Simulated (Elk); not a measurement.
**Electronic structure of magnetic RbFeF3**

How do the spin channels of RbFeF3 fill?

Calculated with Elk 11.2.3 (patched build); PBE with U = 4.50 eV on Fe d; all-electron APW+lo, Dirac cores, scalar-relativistic bands.

### Step 1. The structure

The structure is cubic, space group Pm-3m (No. 221). Conventional cell: a = 4.221 Å, b = 4.221 Å, c = 4.221 Å, α = 90.00°, β = 90.00°, γ = 90.00°. Nearest to Rb lie 12 F at 2.98 Å. Nearest to Fe lie 6 F at 2.11 Å. Nearest to F lie 2 Fe at 2.11 Å and 4 Rb at 2.98 Å. Farther neighbours and most contacts between anions are not listed.

The cell comes from a database of computed structures and need not be the stable phase.

### Step 2. The magnetic state

Bands and densities of states are read from a converged potential, so the magnetic state comes first.

This is the lowest of the starts that converged (ferro +).

The last three numbers of an atom's line are a seed field in its sphere. It points against the wanted moment and shrinks by the factor reducebf each loop.

Input file elk.in:

```
tasks
  0
  33
  73

xctype
  20

rgkmax
  7.0

nempty
  12

swidth
  0.001837

reducebf
  0.6

epsengy
  1e-05

maxscl
  100

lmaxi
  3

lmaxo
  10

lmaxapw
  10

spinpol
  .true.

sppath
  './'

avec
  7.97595760558 0.00000000000 0.00000000000
  0.00000000000 7.97595760558 0.00000000000
  0.00000000000 0.00000000000 7.97595760558

atoms
  3
  'Rb.in'
  1
  0.0000000000 0.0000000000 0.0000000000   0.000000 0.000000 0.000000
  'Fe.in'
  1
  0.5000000000 0.5000000000 0.5000000000   0.000000 0.000000 -0.400000
  'F.in'
  3
  0.0000000000 0.5000000000 0.5000000000   0.000000 0.000000 0.000000
  0.5000000000 0.0000000000 0.5000000000   0.000000 0.000000 0.000000
  0.5000000000 0.5000000000 0.0000000000   0.000000 0.000000 0.000000

ngridk
  6 6 6

dft+u
  1 1
  2 2 0.165372 0.000000

plot3d
  0 0 0
  1 0 0
  0 1 0
  0 0 1
  22 22 22
```

The run is started by

```console
> OMP_NUM_THREADS=4 elk
```

Numbers of over 12 decimals in the logs are rounded to 6 here.

The program printed:

```text
┌─────────────────────────┐
│ Elk code version 11.2.3 │
└─────────────────────────┘

All units are atomic (Hartree, Bohr, etc.)

┌─────────────────────────────────────────────────┐
│ Ground-state run starting from atomic densities │
└─────────────────────────────────────────────────┘

Lattice vectors :
   7.975957606       0.000000000       0.000000000
   0.000000000       7.975957606       0.000000000
   0.000000000       0.000000000       7.975957606

Species : 1 (Rb)
 parameters loaded from : Rb.in
 name : rubidium
 nuclear charge    :   -37.00000000
 electronic charge :    37.00000000
 atomic mass :    155798.2686
 muffin-tin radius :    2.600000000
 number of radial points in muffin-tin :   1193
 inner part over the whole radius :   0.9947532429E-02
 number on inner part of muffin-tin    :    847
 approximate nuclear radius :   0.7999050501E-04
 number of mesh points to nuclear radius :    413
 atomic positions (lattice), magnetic fields (Cartesian) :
  1 :   0.00000000  0.00000000  0.00000000    0.00000000  0.00000000  0.00000000

Species : 2 (Fe)
 parameters loaded from : Fe.in
 name : iron
 nuclear charge    :   -26.00000000
 electronic charge :    26.00000000
 atomic mass :    101799.2075
 muffin-tin radius :    2.147988438
 number of radial points in muffin-tin :    993
 inner part over the whole radius :   0.9910936350E-02
 number on inner part of muffin-tin    :    698
 approximate nuclear radius :   0.7160107270E-04
 number of mesh points to nuclear radius :    334
 atomic positions (lattice), magnetic fields (Cartesian) :
  1 :   0.50000000  0.50000000  0.50000000    0.00000000  0.00000000 -0.40000000

Species : 3 (F)
 parameters loaded from : F.in
 name : fluorine
 nuclear charge    :   -9.000000000
 electronic charge :    9.000000000
 atomic mass :    34631.97045
 muffin-tin radius :    1.789990365
 number of radial points in muffin-tin :    593
 inner part over the whole radius :   0.9793900956E-02
 number on inner part of muffin-tin    :    408
 approximate nuclear radius :   0.5278478738E-04
 number of mesh points to nuclear radius :    176
 atomic positions (lattice), magnetic fields (Cartesian) :
  1 :   0.00000000  0.50000000  0.50000000    0.00000000  0.00000000  0.00000000
  2 :   0.50000000  0.00000000  0.50000000    0.00000000  0.00000000  0.00000000
  3 :   0.50000000  0.50000000  0.00000000    0.00000000  0.00000000  0.00000000

Total number of atoms per unit cell :    5
Total muffin-tin volume :    187.2064377
 ratio of muffin-tin to unit cell volume :   0.3689540386

Spin treatment :
 spin-polarised
 global magnetic field (Cartesian) :    0.000000000       0.000000000       0.000000000
 collinear magnetisation in z-direction

Number of Bravais lattice symmetries :   48
Number of crystal symmetries         :   48
Crystal has inversion symmetry
Real symmetric eigensolver will be used

k-point grid :      6     6     6
k-point offset :    0.000000000       0.000000000       0.000000000
k-point set is reduced with full crystal symmetry group
Total number of k-points :       20

Muffin-tin radius times maximum |G+k| :    7.000000000
 using average radius
Maximum |G+k| for APW functions       :    3.459195492
Maximum (1/2)|G+k|²                   :    5.983016725
Maximum |G| for potential and density :    12.00000000
Constant for pseudocharge density :    8
 order of it for each species :   15  15  15
 order of it for pair densities of each species (exact exchange by exxq0 0: 19) :   15  11   6
Radial integration step length :    1

G-vector grid sizes :     32    32    32
Number of G-vectors :    14795

Maximum angular momentum used for
 APW functions            :   10
 outer part of muffin-tin :   10
 inner part of muffin-tin :    3

Number of empty states         :     60
Total number of valence states :    168
Total number of core states    :     44

Third-order local-orbitals added for an l without core states : T
Total number of local-orbitals :     64

Exchange-correlation functional :     20     0     0
 Perdew-Burke-Ernzerhof, Phys. Rev. Lett. 77, 3865 (1996)
 gradient requirement :    1
 generalised gradient approximation (GGA)

DFT+U calculation
 fully localised limit (FLL)
 see Phys. Rev. B 52, R5467 (1995)
 species : 2 (Fe), l = 2, U =   0.16537200, J =   0.00000000

Smearing type :    3
 Fermi-Dirac
Smearing width :   0.1837000000E-02
Effective electronic temperature (K) :    580.0787206

Mixing type :    3
 Broyden mixing, J. Phys. A: Math. Gen. 17, L317 (1984)

Kohn-Sham potential initialised from atomic data

┌──────────────────────────────┐
│ Self-consistent loop started │
└──────────────────────────────┘

┌─────────────────┐
│ Loop number : 1 │
└─────────────────┘

Energies :
 Fermi                       :     0.21700139555776E-01
 sum of occupied eigenvalues :     -2649.3153419871
 electron kinetic            :      4659.3261274781
 core electron kinetic       :      4402.1984082743
 Coulomb                     :     -9025.4235334556
 Coulomb potential           :     -7051.3571623576
 nuclear-nuclear             :     -602.83255754828
 electron-nuclear            :     -9807.9309560862
 Hartree                     :      1385.3399801789
 Madelung                    :     -5499.7449522768
 xc potential                :     -257.09080897066
 xc effective B-field        :    -0.276806
 external B-field            :      0.000000
 exchange                    :     -184.70328188215
 correlation                 :     -3.927938
 DFT+U                       :     0.387145
 electron entropic           :    -0.16984954761089E-02
 total energy                :     -4554.3431800836
 (external B-field energy excluded from total)

Density of states at Fermi energy :    154.3778376
 (states/Hartree/unit cell)

Estimated indirect band gap :   0.3009387656E-02
 from k-point 13 to k-point 8
Estimated direct band gap   :   0.5512855764E-02
 at k-point 12

Charges :
 core                        :    44.00000000
 valence                     :    46.00000000
 interstitial                :    4.172834405
 muffin-tins (core leakage)
  species : 1 (Rb)
   atom 1                    :    35.31748372     (  0.9348829341E-04)
  species : 2 (Fe)
   atom 1                    :    23.98748521     ( -0.2194452566E-06)
  species : 3 (F)
   atom 1                    :    8.840732222     ( -0.2861933988E-06)
   atom 2                    :    8.840732222     ( -0.2861933988E-06)
   atom 3                    :    8.840732222     ( -0.2861933988E-06)
 total in muffin-tins        :    85.82716559
 total calculated charge     :    89.99991277
 total charge                :    90.00000000
 error                       :   0.8723389060E-04

Moments :
 interstitial                :   0.1473187293
 muffin-tins
  species : 1 (Rb)
   atom 1                    :   0.7103490858E-03
  species : 2 (Fe)
   atom 1                    :    3.657232173
  species : 3 (F)
   atom 1                    :   0.6491296602E-01
   atom 2                    :   0.6491296602E-01
   atom 3                    :   0.6491296602E-01
 total in muffin-tins        :    3.852681420
 total moment                :    4.000000149

[... earlier loops left out ...]

┌──────────────────┐
│ Loop number : 20 │
└──────────────────┘

Energies :
 Fermi                       :     0.189448
 sum of occupied eigenvalues :     -2637.8833552163
 electron kinetic            :      4655.5569827078
 core electron kinetic       :      4401.6535341532
 Coulomb                     :     -9021.8394073924
 Coulomb potential           :     -7049.1218832771
 nuclear-nuclear             :     -602.83255754828
 electron-nuclear            :     -9802.8006893147
 Hartree                     :      1383.7938394706
 Madelung                    :     -5497.2784657538
 xc potential                :     -244.03044068746
 xc effective B-field        :    -0.288013
 external B-field            :      0.000000
 exchange                    :     -184.21812247415
 correlation                 :     -3.927855
 DFT+U                       :     0.397089
 electron entropic           :    -0.14368617898064E-02
 total energy                :     -4554.0327500135
 (external B-field energy excluded from total)

Density of states at Fermi energy :    129.1712458
 (states/Hartree/unit cell)

Estimated indirect band gap :   0.3812811186E-02
 from k-point 13 to k-point 3
Estimated direct band gap   :   0.6652047724E-02
 at k-point 12

Charges :
 core                        :    44.00000000
 valence                     :    46.00000000
 interstitial                :    4.483844810
 muffin-tins (core leakage)
  species : 1 (Rb)
   atom 1                    :    35.42712808     (  0.9315764683E-04)
  species : 2 (Fe)
   atom 1                    :    24.09639310     ( -0.2194446225E-06)
  species : 3 (F)
   atom 1                    :    8.664211338     ( -0.2861742172E-06)
   atom 2                    :    8.664211338     ( -0.2861742172E-06)
   atom 3                    :    8.664211338     ( -0.2861742172E-06)
 total in muffin-tins        :    85.51615519
 total calculated charge     :    89.99991221
 total charge                :    90.00000000
 error                       :   0.8778670356E-04

Moments :
 interstitial                :   0.9052080799E-01
 muffin-tins
  species : 1 (Rb)
   atom 1                    :  -0.1938871979E-02
  species : 2 (Fe)
   atom 1                    :    3.732715874
  species : 3 (F)
   atom 1                    :   0.5956744514E-01
   atom 2                    :   0.5956744514E-01
   atom 3                    :   0.5956744514E-01
 total in muffin-tins        :    3.909479338
 total moment                :    4.000000146

┌──────────────────────────────┐
│ Self-consistent loop stopped │
└──────────────────────────────┘

Wrote STATE.OUT
```

Wall time 5.8 min (4 threads of AMD EPYC 7R13 (Zen 3), shared host); peak memory 0.66 GiB; 21 min of CPU time.

Spin moment in the muffin-tin sphere by atom:

```
atom  spin moment in the muffin-tin sphere (μB)
 Rb1                                       0.00
 Fe2                                       3.73
  F3                                       0.06
  F4                                       0.06
  F5                                       0.06
```

Read from the output:

```
density of states at the Fermi level : 4.747 states/eV/cell
moment between the spheres           : 0.09052 μB
magnetization                        : 4 μB
final state                          : ferromagnetic
```

### Step 3. Levels along a path and on the mesh

The potential is kept. Point names follow a standard table for this cell's lattice and can differ from other conventions. The density of states is interpolated from the levels on the mesh (so its value at the Fermi level can differ from the smeared one of the ground-state run), and the bands are solved anew along a path of special points.

elk.in: that of step 2 with these lines changed.

```diff
@@ -1,5 +1,5 @@
 tasks
-  0
-  33
-  73
+  10
+  20
+  15
 
@@ -53,3 +53,3 @@
   1
-  0.5000000000 0.5000000000 0.5000000000   0.000000 0.000000 -0.400000
+  0.5000000000 0.5000000000 0.5000000000   0.000000 0.000000 -0.000400
   'F.in'
@@ -67,7 +67,14 @@
 
-plot3d
-  0 0 0
-  1 0 0
-  0 1 0
-  0 0 1
-  22 22 22
+wplot
+  300 60 1
+  -0.35000 0.25000
+
+plot1d
+  7 84
+  0.00000000 0.00000000 0.00000000
+  0.00000000 0.50000000 0.00000000
+  0.50000000 0.50000000 0.00000000
+  0.00000000 0.00000000 0.00000000
+  0.50000000 0.50000000 0.50000000
+  0.00000000 0.50000000 0.00000000
+  0.50000000 0.50000000 0.50000000
```

The run is started by

```console
> OMP_NUM_THREADS=4 elk
```

The program printed:

```text
┌─────────────────────────────────┐
│ Elk code version 11.2.3 started │
└─────────────────────────────────┘

Info(readinput): the functional depends on the density's gradient
 muffin-tin radial points multiplied by    2.00000
 (not where nrmtscf is given)

┌───────────────────┐
│ Current task : 10 │
└───────────────────┘
Info(checkmt): changed muffin-tin radius of species 2 (Fe) from   2.4000 to   2.1480
Info(checkmt): changed muffin-tin radius of species 3 (F) from   2.0000 to   1.7900

Info(writedos):
 Total density of states written to TDOS.OUT

 Partial density of states written to PDOS_Sss_Aaaaa.OUT
 for all species and atoms

 Spin-quantisation axis :    0.000000000       0.000000000       1.000000000

 Eigenvalues of a random matrix symmetrised with the site
 symmetries in the Yₗₘ basis written to ELMIREP.OUT for all
 species and atoms. Degenerate eigenvalues correspond to
 irreducible representations of each site symmetry group

 Interstitial density of states written to IDOS.OUT

 Fermi energy is at zero in plots

 DOS units are states/Hartree/unit cell

┌───────────────────┐
│ Current task : 20 │
└───────────────────┘

Info(bandstr):
 Band structure plot written to BAND.OUT

 Fermi energy is at zero in plot

 Vertex location lines written to BANDLINES.OUT

┌───────────────────┐
│ Current task : 15 │
└───────────────────┘

Info(writelsj):
 muffin-tin L, S and J expectation values written to LSJ.OUT

┌──────────────────┐
│ Elk code stopped │
└──────────────────┘
```

It took 3.2 min on 4 threads; peak memory 1.2 GiB; 10 min of CPU time.

The electronic bands at the labelled points (eV, zero at the Fermi level; # counts the bands kept):

```csv
point,up #13,up #14,up #15,up #16,down #10,down #11,down #12,down #13
Γ,-5.75,-5.75,0.55,4.63,-0.33,-0.33,-0.33,1.05
0.45 of the way,-5.39,-5.13,1.41,5.04,-0.31,-0.14,-0.14,1.71
X,-5.07,-4.58,3.38,4.07,-0.29,0.11,0.11,1.89
0.55 of the way,-5.08,-3.80,3.80,4.89,-0.06,0.11,0.27,1.95
M,-5.03,-3.29,4.22,6.10,0.11,0.11,0.40,1.94
halfway,-5.29,-4.39,2.35,5.37,-0.10,-0.09,0.07,1.91
Γ,-5.75,-5.75,0.55,4.63,-0.33,-0.33,-0.33,1.05
halfway,-4.41,-4.41,2.90,5.87,0.06,0.07,0.07,2.47
R,-3.29,-3.29,4.37,4.37,0.40,0.40,0.40,3.26
halfway,-4.44,-3.75,3.96,5.00,0.08,0.24,0.26,2.47
X,-5.07,-4.58,3.38,4.07,-0.29,0.11,0.11,1.89
0.53 of the way,-4.32,-3.70,4.01,5.02,0.11,0.25,0.28,2.53
R,-3.29,-3.29,4.37,4.37,0.40,0.40,0.40,3.26
```

The density of states has structure finer than the step of the table below, so its rows give means over 0.5 eV, whole bins alone (the curve runs from -9.52 to 6.75 eV). Peaks (eV: height): up -7.62: 3.54, -7.13: 4.17, -6.10: 5.91, -5.12: 8.28; down -7.13: 7.03, -6.20: 5.10, -5.82: 8.46, 0.11: 7.41; Rb1 p up -7.62: 0.076, -7.24: 0.120, -6.10: 0.110, -5.06: 0.0422; Rb1 p down -7.29: 0.0575, -6.80: 0.0462, -6.48: 0.164, -5.82: 0.102; Fe2 d up -8.82: 1.03, -7.13: 1.68, -6.20: 1.17, -5.12: 4.43.

The density of states by energy, zero at the Fermi level; means over each step; 7 of 8 lines; values in states/eV/cell:

```csv
energy (eV),up,down,Rb1 p up,Rb1 p down,Fe2 d up,Fe2 d down,F3 p up
-9.0,2.08,0.0303,0.00505,0,0.593,2.9e-5,0.358
-8.5,1.33,0.658,0.00551,1.3e-4,0.438,0.00575,0.225
-8.0,1.90,1.07,0.0128,0.00389,0.358,0.0178,0.395
-7.5,2.78,1.36,0.0687,0.0182,0.687,0.0184,0.475
-7.0,3.00,4.05,0.0638,0.0370,1.23,0.188,0.412
-6.5,1.24,2.91,0.0108,0.0955,0.487,0.0690,0.190
-6.0,4.85,5.34,0.0582,0.0694,0.578,0.0392,1.16
-5.5,4.08,2.58,0.0142,0.0167,1.46,0.00565,0.733
-5.0,4.47,0,0.0224,0,2.41,0,0.568
-4.5,0.785,0,6.0e-4,0,0.426,0,0.0960
-4.0,0.845,0,2.3e-4,0,0.449,0,0.114
-3.5,0.643,0,3.7e-5,0,0.335,0,0.0963
-3.0,0.00386,0,0,0,0.00199,0,5.7e-4
-2.5,0,0,0,0,0,0,0
-2.0,0,0,0,0,0,0,0
-1.5,0,0,0,0,0,0,0
-1.0,0,0,0,0,0,0,0
-0.5,0,0.200,0,1.4e-5,0,0.173,0
0.0,0,4.79,0,0.00119,0,4.14,0
0.5,0.00118,1.01,0,1.6e-4,0,0.873,4.3e-6
1.0,0.0404,0.00188,2.9e-4,0,5.3e-6,8.5e-5,5.6e-4
1.5,0.0994,0.0853,0.00116,5.1e-4,1.2e-4,0.0260,0.00220
2.0,0.146,1.84,0.00238,0.00425,3.7e-4,1.44,0.00450
2.5,0.227,1.37,0.00460,0.00535,9.2e-4,1.03,0.00877
3.0,0.356,1.12,0.00855,0.00383,0.00217,0.810,0.0162
3.5,0.527,0.303,0.0126,0.00518,0.00383,0.0512,0.0273
4.0,0.561,0.447,0.00808,0.00908,0.00353,0.0383,0.0289
4.5,0.224,0.801,0.00187,0.0145,3.8e-4,0.0640,0.00752
5.0,1.22,0.775,0.0155,0.0119,0.00301,0.0364,0.0325
5.5,1.42,1.81,0.0201,0.0278,0.00396,0.0409,0.0423
6.0,1.05,1.11,0.0237,0.0220,0.00256,0.0162,0.0285
```

### Step 4. What came out

| Quantity | Value |
| --- | --- |
| state | ferromagnetic |
| largest moment | 3.73 μB |

In words: Right at the Fermi level (the table gives means over its steps) the density of states is 0 states/eV a cell for spin up and 5.2 for spin down: one channel has a gap there. Within the window shown, the centres of the Fe2 d states of the two spins lie 6.8 eV apart, a rough measure of the splitting of the spins, to which the U adds. The state is the lowest of the starts that converged; no opposed start was among them. These are Kohn–Sham levels without spin–orbit coupling. Under a U a part-filled d shell can order its orbitals; no such lower state was searched for, and the cell's symmetry can forbid it.

[Logs and program files are shortened in this print: banners, set-up blocks, solver, clock and traceback lines can be left out without a mark of their own.]

[Logs are printed without paths, hosts, clocks, repeated set-up lines and the standing remarks that a program may print on its own settings, such as how far it seeks lower states.]

[Hosts, paths, dates, database ids (printed as entryN), source tags and the programs' standing remarks are cut or masked in the printed files.]

[Where a cell is said to come from a database of computed structures, the database is the Materials Project.]
